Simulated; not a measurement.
# Magnetic state of Cr3Se4 from several starts, part 2 of 2

A self-consistent run ends on one state, which hangs on the start. Several orders of Cr3Se4 are therefore started and their energies compared.

Plane-wave spin-polarised DFT; first run at PBEsol with U = 3.5 eV on Cr d; each input names its own settings.

So far, largest site moment (μB): step 2 (run 1 (ferro +++)) 3.47; step 3 (order 2, typed as ferri +−−) 3.38; step 4 (order 3, typed as antiferro q=(0,1/2,1/2) +−+−−+) 3.44.

In doubt: couplings from runs with rigid moments are approximate, which bears on exchange couplings and what follows from them.

## 5. Run 4 (antiferro q=(0,1/2,1/2) +−+−+−)

Level of this step: PBEsol with U = 3.5 eV on Cr d; plane-wave spin-polarised DFT, collinear, default PAW files, self-consistent single point.

The density is converged from the given moments; the state reached depends on that start.

The shells start from the occupation matrices of the lowest run so far, in the hope that the orders share one orbital state.

This order needs a doubled cell of 14 atoms.

The input, input.yaml:

```yaml
crystal:
  lattice:
    - [6.5664144014, -1.8035, 0.0]
    - [13.1328288028, 3.607, 0.0]
    - [3.7287838541, 1.8035, 5.623633512]
  atoms:
    - { symbol: Cr, position: [0.5, 0.0, 0.5], spin: 3.0 }
    - { symbol: Cr, position: [0.5, 0.5, 0.5], spin: -3.0 }
    - { symbol: Cr, position: [0.24, 0.011, 0.218], spin: 3.0 }
    - { symbol: Cr, position: [0.24, 0.511, 0.218], spin: -3.0 }
    - { symbol: Cr, position: [0.76, 0.989, 0.782], spin: 3.0 }
    - { symbol: Cr, position: [0.76, 0.489, 0.782], spin: -3.0 }
    - { symbol: Se, position: [0.866, 0.168, 0.53] }
    - { symbol: Se, position: [0.866, 0.668, 0.53] }
    - { symbol: Se, position: [0.134, 0.832, 0.47] }
    - { symbol: Se, position: [0.134, 0.332, 0.47] }
    - { symbol: Se, position: [0.379, 0.1645, 0.05] }
    - { symbol: Se, position: [0.379, 0.6645, 0.05] }
    - { symbol: Se, position: [0.621, 0.8355, 0.95] }
    - { symbol: Se, position: [0.621, 0.3355, 0.95] }
magnetization:
  spin_polarized: true
kpoints:
  mp_grid: { grid: [8, 5, 5] }
hamiltonian:
  xc: pbesol
  hubbard:
    occupation_matrices:
      a0_more:
        matrix:
          - [0.7605, 0.0531, 0.0, 0.0057, 0.0]
          - [0.0531, 0.9646, 0.0, -0.0058, 0.0]
          - [0.0, 0.0, 0.9707, 0.0, -0.0315]
          - [0.0057, -0.0058, 0.0, 0.9872, 0.0]
          - [0.0, 0.0, -0.0315, 0.0, 0.6874]
      a0_less:
        matrix:
          - [0.1583, -0.0214, 0.0, -0.0023, 0.0]
          - [-0.0214, 0.0564, 0.0, -0.0103, 0.0]
          - [0.0, 0.0, 0.0429, 0.0, 0.0115]
          - [-0.0023, -0.0103, 0.0, 0.0483, 0.0]
          - [0.0, 0.0, 0.0115, 0.0, 0.1625]
      a1_more:
        matrix:
          - [0.9592, 0.0544, 0.0, 0.0569, 0.0]
          - [0.0544, 0.8279, 0.0, -0.1573, 0.0]
          - [0.0, 0.0, 0.7356, 0.0, 0.1346]
          - [0.0569, -0.1573, 0.0, 0.8284, 0.0]
          - [0.0, 0.0, 0.1346, 0.0, 0.9082]
      a1_less:
        matrix:
          - [0.0566, -0.0199, 0.0, -0.0233, 0.0]
          - [-0.0199, 0.1299, 0.0, 0.0717, 0.0]
          - [0.0, 0.0, 0.166, 0.0, -0.0561]
          - [-0.0233, 0.0717, 0.0, 0.1263, 0.0]
          - [0.0, 0.0, -0.0561, 0.0, 0.0821]
      a2_more:
        matrix:
          - [0.9592, 0.0544, 0.0, 0.0569, 0.0]
          - [0.0544, 0.8279, 0.0, -0.1573, 0.0]
          - [0.0, 0.0, 0.7356, 0.0, 0.1346]
          - [0.0569, -0.1573, 0.0, 0.8284, 0.0]
          - [0.0, 0.0, 0.1346, 0.0, 0.9082]
      a2_less:
        matrix:
          - [0.0566, -0.0199, 0.0, -0.0233, 0.0]
          - [-0.0199, 0.1299, 0.0, 0.0717, 0.0]
          - [0.0, 0.0, 0.166, 0.0, -0.0561]
          - [-0.0233, 0.0717, 0.0, 0.1263, 0.0]
          - [0.0, 0.0, -0.0561, 0.0, 0.0821]
    sites:
      - { site: 0, l: d, u_eff: 3.5, starting_ns: [{ spin: up, occupation_matrix: a0_more }, { spin: down, occupation_matrix: a0_less }] }
      - { site: 1, l: d, u_eff: 3.5, starting_ns: [{ spin: up, occupation_matrix: a0_less }, { spin: down, occupation_matrix: a0_more }] }
      - { site: 2, l: d, u_eff: 3.5, starting_ns: [{ spin: up, occupation_matrix: a1_more }, { spin: down, occupation_matrix: a1_less }] }
      - { site: 3, l: d, u_eff: 3.5, starting_ns: [{ spin: up, occupation_matrix: a1_less }, { spin: down, occupation_matrix: a1_more }] }
      - { site: 4, l: d, u_eff: 3.5, starting_ns: [{ spin: up, occupation_matrix: a2_more }, { spin: down, occupation_matrix: a2_less }] }
      - { site: 5, l: d, u_eff: 3.5, starting_ns: [{ spin: up, occupation_matrix: a2_less }, { spin: down, occupation_matrix: a2_more }] }
    projectors: ortho-atomic
scf:
  occupations: { method: fermi_dirac, width: 0.02 }
  lower_state_search: "off"
checkpoint:
  write: ground.run
  compress: false
  write_wavefunctions: false
  write_every: 100000
```

Command:

```sh
> dft run input.yaml --threads 4 --pin off --max-ram 8192MiB --backend cpu --events-out ev --progress --plain --runs-dir out
```

Numbers of over 12 decimals in the logs are rounded to 6 here.

Log:

```text
[...]
Crystal: 14 atoms, lattice volume = 266.392 Å³
Basis set: ecut = 420 eV, 5179 PW (Γ)
Bands: 138, of which v1, the nominal top of the filled ones, is band 106 counted from 1 (105 counted from 0)
Symmetry: 2 space group operations
[...]
k-points: 101 of 200
[...]
Starting moments: Σ|m| = 18 μB on 6 of 14 sites
[...]
Free energy (F): -63482.820988 eV
[...]
Internal energy: -63482.813562 eV  (E = F + TS)
E sigma→0 (E₀):  -63482.817275 eV
Entropy (-TS):   -0.007425 eV (-0.530 meV/atom)
Fermi energy:    11.510835 eV
[...]
--- Specified on-site occupations, and those of the state reported ---
  electrons in the specified blocks: 28.9584 specified, 28.9081 found
[...]
and 4 further, of a largest change up to 0.0298
Occupation matrices written to <dir>
[key lines of the parts left out:]
SCF converged after 22 iterations
Magnetization: 0.0000 μB (106.0000 up, 106.0000 down)
```

The job ended after 3 min (4 threads of Arm Neoverse V1, shared host; peak memory 5.1 GiB; 12 min of CPU time).

The run ends antiferromagnetic, with moments up to 3.46 μB, 62.6 meV an atom above the first run in free energy.

## 6. Start 5: antiferro q=(0,0,1/2) +−−+−+

The density is converged from the given moments; the state reached depends on that start.

To compare like with like, the orbital state of the lowest run so far is carried over.

This order needs a doubled cell of 14 atoms.

This run holds the same structure in another cell (b 13.619 → 6.810 Å, c 6.984 → 12.598 Å, α 54.3 → 115.7°, β 63.5 → 115.7°).

The input, input.yaml:

```yaml
crystal:
  lattice:
    - [6.5664144014, -1.8035, 0.0]
    - [6.5664144014, 1.8035, 0.0]
    - [-5.6752610946, 0.0, 11.247267024]
  atoms:
    - { symbol: Cr, position: [0.5, 0.5, 0.25], spin: 3.0 }
    - { symbol: Cr, position: [0.5, 0.5, 0.75], spin: -3.0 }
    - { symbol: Cr, position: [0.24, 0.24, 0.109], spin: -3.0 }
    - { symbol: Cr, position: [0.24, 0.24, 0.609], spin: 3.0 }
    - { symbol: Cr, position: [0.76, 0.76, 0.391], spin: -3.0 }
    - { symbol: Cr, position: [0.76, 0.76, 0.891], spin: 3.0 }
    - { symbol: Se, position: [0.866, 0.866, 0.265] }
    - { symbol: Se, position: [0.866, 0.866, 0.765] }
    - { symbol: Se, position: [0.134, 0.134, 0.235] }
    - { symbol: Se, position: [0.134, 0.134, 0.735] }
    - { symbol: Se, position: [0.379, 0.379, 0.025] }
    - { symbol: Se, position: [0.379, 0.379, 0.525] }
    - { symbol: Se, position: [0.621, 0.621, 0.475] }
    - { symbol: Se, position: [0.621, 0.621, 0.975] }
magnetization:
  spin_polarized: true
kpoints:
  mp_grid: { grid: [8, 8, 3] }
hamiltonian:
  xc: pbesol
  hubbard:
    occupation_matrices:
      a0_more:
        matrix:
          - [0.7605, 0.0531, 0.0, 0.0057, 0.0]
          - [0.0531, 0.9646, 0.0, -0.0058, 0.0]
          - [0.0, 0.0, 0.9707, 0.0, -0.0315]
          - [0.0057, -0.0058, 0.0, 0.9872, 0.0]
          - [0.0, 0.0, -0.0315, 0.0, 0.6874]
      a0_less:
        matrix:
          - [0.1583, -0.0214, 0.0, -0.0023, 0.0]
          - [-0.0214, 0.0564, 0.0, -0.0103, 0.0]
          - [0.0, 0.0, 0.0429, 0.0, 0.0115]
          - [-0.0023, -0.0103, 0.0, 0.0483, 0.0]
          - [0.0, 0.0, 0.0115, 0.0, 0.1625]
      a1_more:
        matrix:
          - [0.9592, 0.0544, 0.0, 0.0569, 0.0]
          - [0.0544, 0.8279, 0.0, -0.1573, 0.0]
          - [0.0, 0.0, 0.7356, 0.0, 0.1346]
          - [0.0569, -0.1573, 0.0, 0.8284, 0.0]
          - [0.0, 0.0, 0.1346, 0.0, 0.9082]
      a1_less:
        matrix:
          - [0.0566, -0.0199, 0.0, -0.0233, 0.0]
          - [-0.0199, 0.1299, 0.0, 0.0717, 0.0]
          - [0.0, 0.0, 0.166, 0.0, -0.0561]
          - [-0.0233, 0.0717, 0.0, 0.1263, 0.0]
          - [0.0, 0.0, -0.0561, 0.0, 0.0821]
      a2_more:
        matrix:
          - [0.9592, 0.0544, 0.0, 0.0569, 0.0]
          - [0.0544, 0.8279, 0.0, -0.1573, 0.0]
          - [0.0, 0.0, 0.7356, 0.0, 0.1346]
          - [0.0569, -0.1573, 0.0, 0.8284, 0.0]
          - [0.0, 0.0, 0.1346, 0.0, 0.9082]
      a2_less:
        matrix:
          - [0.0566, -0.0199, 0.0, -0.0233, 0.0]
          - [-0.0199, 0.1299, 0.0, 0.0717, 0.0]
          - [0.0, 0.0, 0.166, 0.0, -0.0561]
          - [-0.0233, 0.0717, 0.0, 0.1263, 0.0]
          - [0.0, 0.0, -0.0561, 0.0, 0.0821]
    sites:
      - { site: 0, l: d, u_eff: 3.5, starting_ns: [{ spin: up, occupation_matrix: a0_more }, { spin: down, occupation_matrix: a0_less }] }
      - { site: 1, l: d, u_eff: 3.5, starting_ns: [{ spin: up, occupation_matrix: a0_less }, { spin: down, occupation_matrix: a0_more }] }
      - { site: 2, l: d, u_eff: 3.5, starting_ns: [{ spin: up, occupation_matrix: a1_less }, { spin: down, occupation_matrix: a1_more }] }
      - { site: 3, l: d, u_eff: 3.5, starting_ns: [{ spin: up, occupation_matrix: a1_more }, { spin: down, occupation_matrix: a1_less }] }
      - { site: 4, l: d, u_eff: 3.5, starting_ns: [{ spin: up, occupation_matrix: a2_less }, { spin: down, occupation_matrix: a2_more }] }
      - { site: 5, l: d, u_eff: 3.5, starting_ns: [{ spin: up, occupation_matrix: a2_more }, { spin: down, occupation_matrix: a2_less }] }
    projectors: ortho-atomic
scf:
  occupations: { method: fermi_dirac, width: 0.02 }
  lower_state_search: "off"
checkpoint:
  write: ground.run
  compress: false
  write_wavefunctions: false
  write_every: 100000
```

Log:

```text
[...]
Crystal: 14 atoms, lattice volume = 266.392 Å³
Basis set: ecut = 420 eV, 5173 PW (Γ)
Bands: 138, of which v1, the nominal top of the filled ones, is band 106 counted from 1 (105 counted from 0)
Symmetry: 4 space group operations
[...]
k-points: 57 of 192
[...]
Starting moments: Σ|m| = 18 μB on 6 of 14 sites
[...]
Free energy (F): -63483.009734 eV
[...]
Internal energy: -63483.005629 eV  (E = F + TS)
E sigma→0 (E₀):  -63483.007681 eV
Entropy (-TS):   -0.004105 eV (-0.293 meV/atom)
Fermi energy:    11.466128 eV
[...]
--- Specified on-site occupations, and those of the state reported ---
  electrons in the specified blocks: 28.9584 specified, 28.8853 found
[...]
and 4 further, of a largest change up to 0.0355
Occupation matrices written to <dir>
[key lines of the parts left out:]
SCF converged after 24 iterations
Magnetization: 0.0000 μB (106.0000 up, 106.0000 down)
```

Wall time 1.9 min (4 threads); peak memory 3.5 GiB.

The run ends antiferromagnetic, with moments up to 3.45 μB, 49.1 meV an atom above the first run in free energy.

## 7. Order 6, typed as antiferro q=(0,1/2,0) +−−+−+

To compare like with like, the orbital state of the lowest run so far is carried over.

This order needs a doubled cell of 14 atoms.

This run holds the same structure in another cell (b 6.810 → 13.619 Å, c 12.598 → 6.299 Å).

input.yaml, the sections that differ from step 6:

```yaml
crystal:
  lattice:
    - [6.5664144014, -1.8035, 0.0]
    - [13.1328288028, 3.607, 0.0]
    - [-2.8376305473, 0.0, 5.623633512]
  atoms:
    - { symbol: Cr, position: [0.5, 0.25, 0.5], spin: 3.0 }
    - { symbol: Cr, position: [0.5, 0.75, 0.5], spin: -3.0 }
    - { symbol: Cr, position: [0.24, 0.12, 0.218], spin: -3.0 }
    - { symbol: Cr, position: [0.24, 0.62, 0.218], spin: 3.0 }
    - { symbol: Cr, position: [0.76, 0.38, 0.782], spin: -3.0 }
    - { symbol: Cr, position: [0.76, 0.88, 0.782], spin: 3.0 }
    - { symbol: Se, position: [0.866, 0.433, 0.53] }
    - { symbol: Se, position: [0.866, 0.933, 0.53] }
    - { symbol: Se, position: [0.134, 0.067, 0.47] }
    - { symbol: Se, position: [0.134, 0.567, 0.47] }
    - { symbol: Se, position: [0.379, 0.1895, 0.05] }
    - { symbol: Se, position: [0.379, 0.6895, 0.05] }
    - { symbol: Se, position: [0.621, 0.3105, 0.95] }
    - { symbol: Se, position: [0.621, 0.8105, 0.95] }
kpoints:
  mp_grid: { grid: [8, 4, 6] }
# magnetization, hamiltonian, scf, checkpoint: as in step 6
```

Log:

```text
[...]
Crystal: 14 atoms, lattice volume = 266.392 Å³
Basis set: ecut = 420 eV, 5203 PW (Γ)
Bands: 138, of which v1, the nominal top of the filled ones, is band 106 counted from 1 (105 counted from 0)
Symmetry: 2 space group operations
[...]
k-points: 100 of 192
[...]
Starting moments: Σ|m| = 18 μB on 6 of 14 sites
[...]
Free energy (F): -63482.979692 eV
[...]
Internal energy: -63482.975160 eV  (E = F + TS)
E sigma→0 (E₀):  -63482.977426 eV
Entropy (-TS):   -0.004532 eV (-0.324 meV/atom)
Fermi energy:    11.411367 eV
[...]
--- Specified on-site occupations, and those of the state reported ---
  electrons in the specified blocks: 28.9584 specified, 28.8560 found
[...]
and 4 further, of a largest change up to 0.0309
Occupation matrices written to <dir>
[key lines of the parts left out:]
SCF converged after 21 iterations
Magnetization: 0.0000 μB (106.0000 up, 106.0000 down)
```

Wall time 2.7 min (4 threads); peak memory 5.1 GiB.

The run ends antiferromagnetic, with moments up to 3.41 μB, 51.3 meV an atom above the first run in free energy.

## 8. Ranking

Lowest of the starts tried; no proof of the ground state. Ranking, by row:

```
                   typed order        final state  order kept  energy over the lowest (meV an atom)  energy (meV a magnetic atom)  largest moment (μB)  net moment (μB a cell)  atoms
                     ferro +++      ferromagnetic         yes                                     0                             0                 3.47                      10      7
  antiferro q=(0,0,1/2) +--+-+  antiferromagnetic         yes                                 49.12                         114.6                 3.45                       0     14
  antiferro q=(0,1/2,0) +--+-+  antiferromagnetic         yes                                 51.26                         119.6                 3.41                       0     14
antiferro q=(0,1/2,1/2) +-+--+  antiferromagnetic         yes                                 57.02                         133.1                3.445                       0     14
antiferro q=(0,1/2,1/2) +-+-+-  antiferromagnetic         yes                                  62.6                         146.1                3.461                       0     14
                     ferri +--      ferrimagnetic         yes                                 79.57                         185.7                3.376                  -2.815      7
```

## 9. Do the couplings give these energies?

Couplings from a run on the lowest state (rigid moments), the nearest shells, then any above a tenth of the largest J:

```
 pair  distance (Å)  mean J (meV)  range within the shell (meV)
Cr–Cr          3.06          3.89                             0
Cr–Cr          3.39          5.23                             0
Cr–Cr          3.61          1.86                           3.8
Cr–Cr          3.89          3.71                             0
Cr–Cr          4.56          10.1                             0
Cr–Cr          4.62          4.33                             0
Cr–Cr          4.73          5.83                             0
Cr–Cr          5.63        -0.139                             0
Cr–Cr          6.13          1.04                             0
Cr–Cr          8.43         -1.55                             0
```

With E = −Σ J e·e over ordered pairs, summed pair by pair out to 11.16 Å, the orders cost (meV a magnetic atom):

```
                   typed order  self-consistent  from the couplings
                     ferro +++              0.0                 0.0
  antiferro q=(0,0,1/2) +--+-+            114.6                85.5
  antiferro q=(0,1/2,0) +--+-+            119.6                79.1
antiferro q=(0,1/2,1/2) +-+--+            133.1                88.5
antiferro q=(0,1/2,1/2) +-+-+-            146.1                97.1
                     ferri +--            185.7               127.0
```

## 10. Outcome

- lowest state found: ferromagnetic (typed ferro +++)
- largest site moment in that state: 3.47 μB
- net moment a cell in that state: 10 μB
- next state: antiferromagnetic, 115 meV a magnetic atom higher

**Reading.** Of the runs that finished, the ferromagnetic state from the start «ferro +++» lies lowest, with moments up to 3.47 μB, 115 meV a magnetic atom below the next, an antiferromagnetic state. The moments on Cr change by no more than 5 % between the orders, so they keep their size. The couplings rank the orders otherwise than the self-consistent runs; why was not tested.

Caveats: The k meshes of the cells are not all equivalent, which blurs small differences. Only free energies at a smearing of 0.02 eV are compared; with states at the Fermi level the differences shift at zero width. Only 6 distinct collinear end states were compared; further patterns, canted and longer-period orders are not in the ranking. The cell is a database entry; whether it is the phase that this substance takes at low temperature was not checked, so the results belong to this structure alone. This state has no gap, for one spin at least. Whether the real crystal is a metal was not checked: correlation or a distortion that this level or cell lacks can open a gap in such compounds, and a U can create order in a metal.

[Logs and program files are shortened in this print: banners, set-up blocks, solver, clock and traceback lines can be left out without a mark of their own.]

[Logs are printed without paths, hosts, clocks, repeated set-up lines and the standing remarks that a program may print on its own settings, such as how far it seeks lower states.]

[Hosts, paths, dates, database ids (printed as entryN), source tags and the programs' standing remarks are cut or masked in the printed files.]

[Where a cell is said to come from a database of computed structures, the database is the Materials Project.]
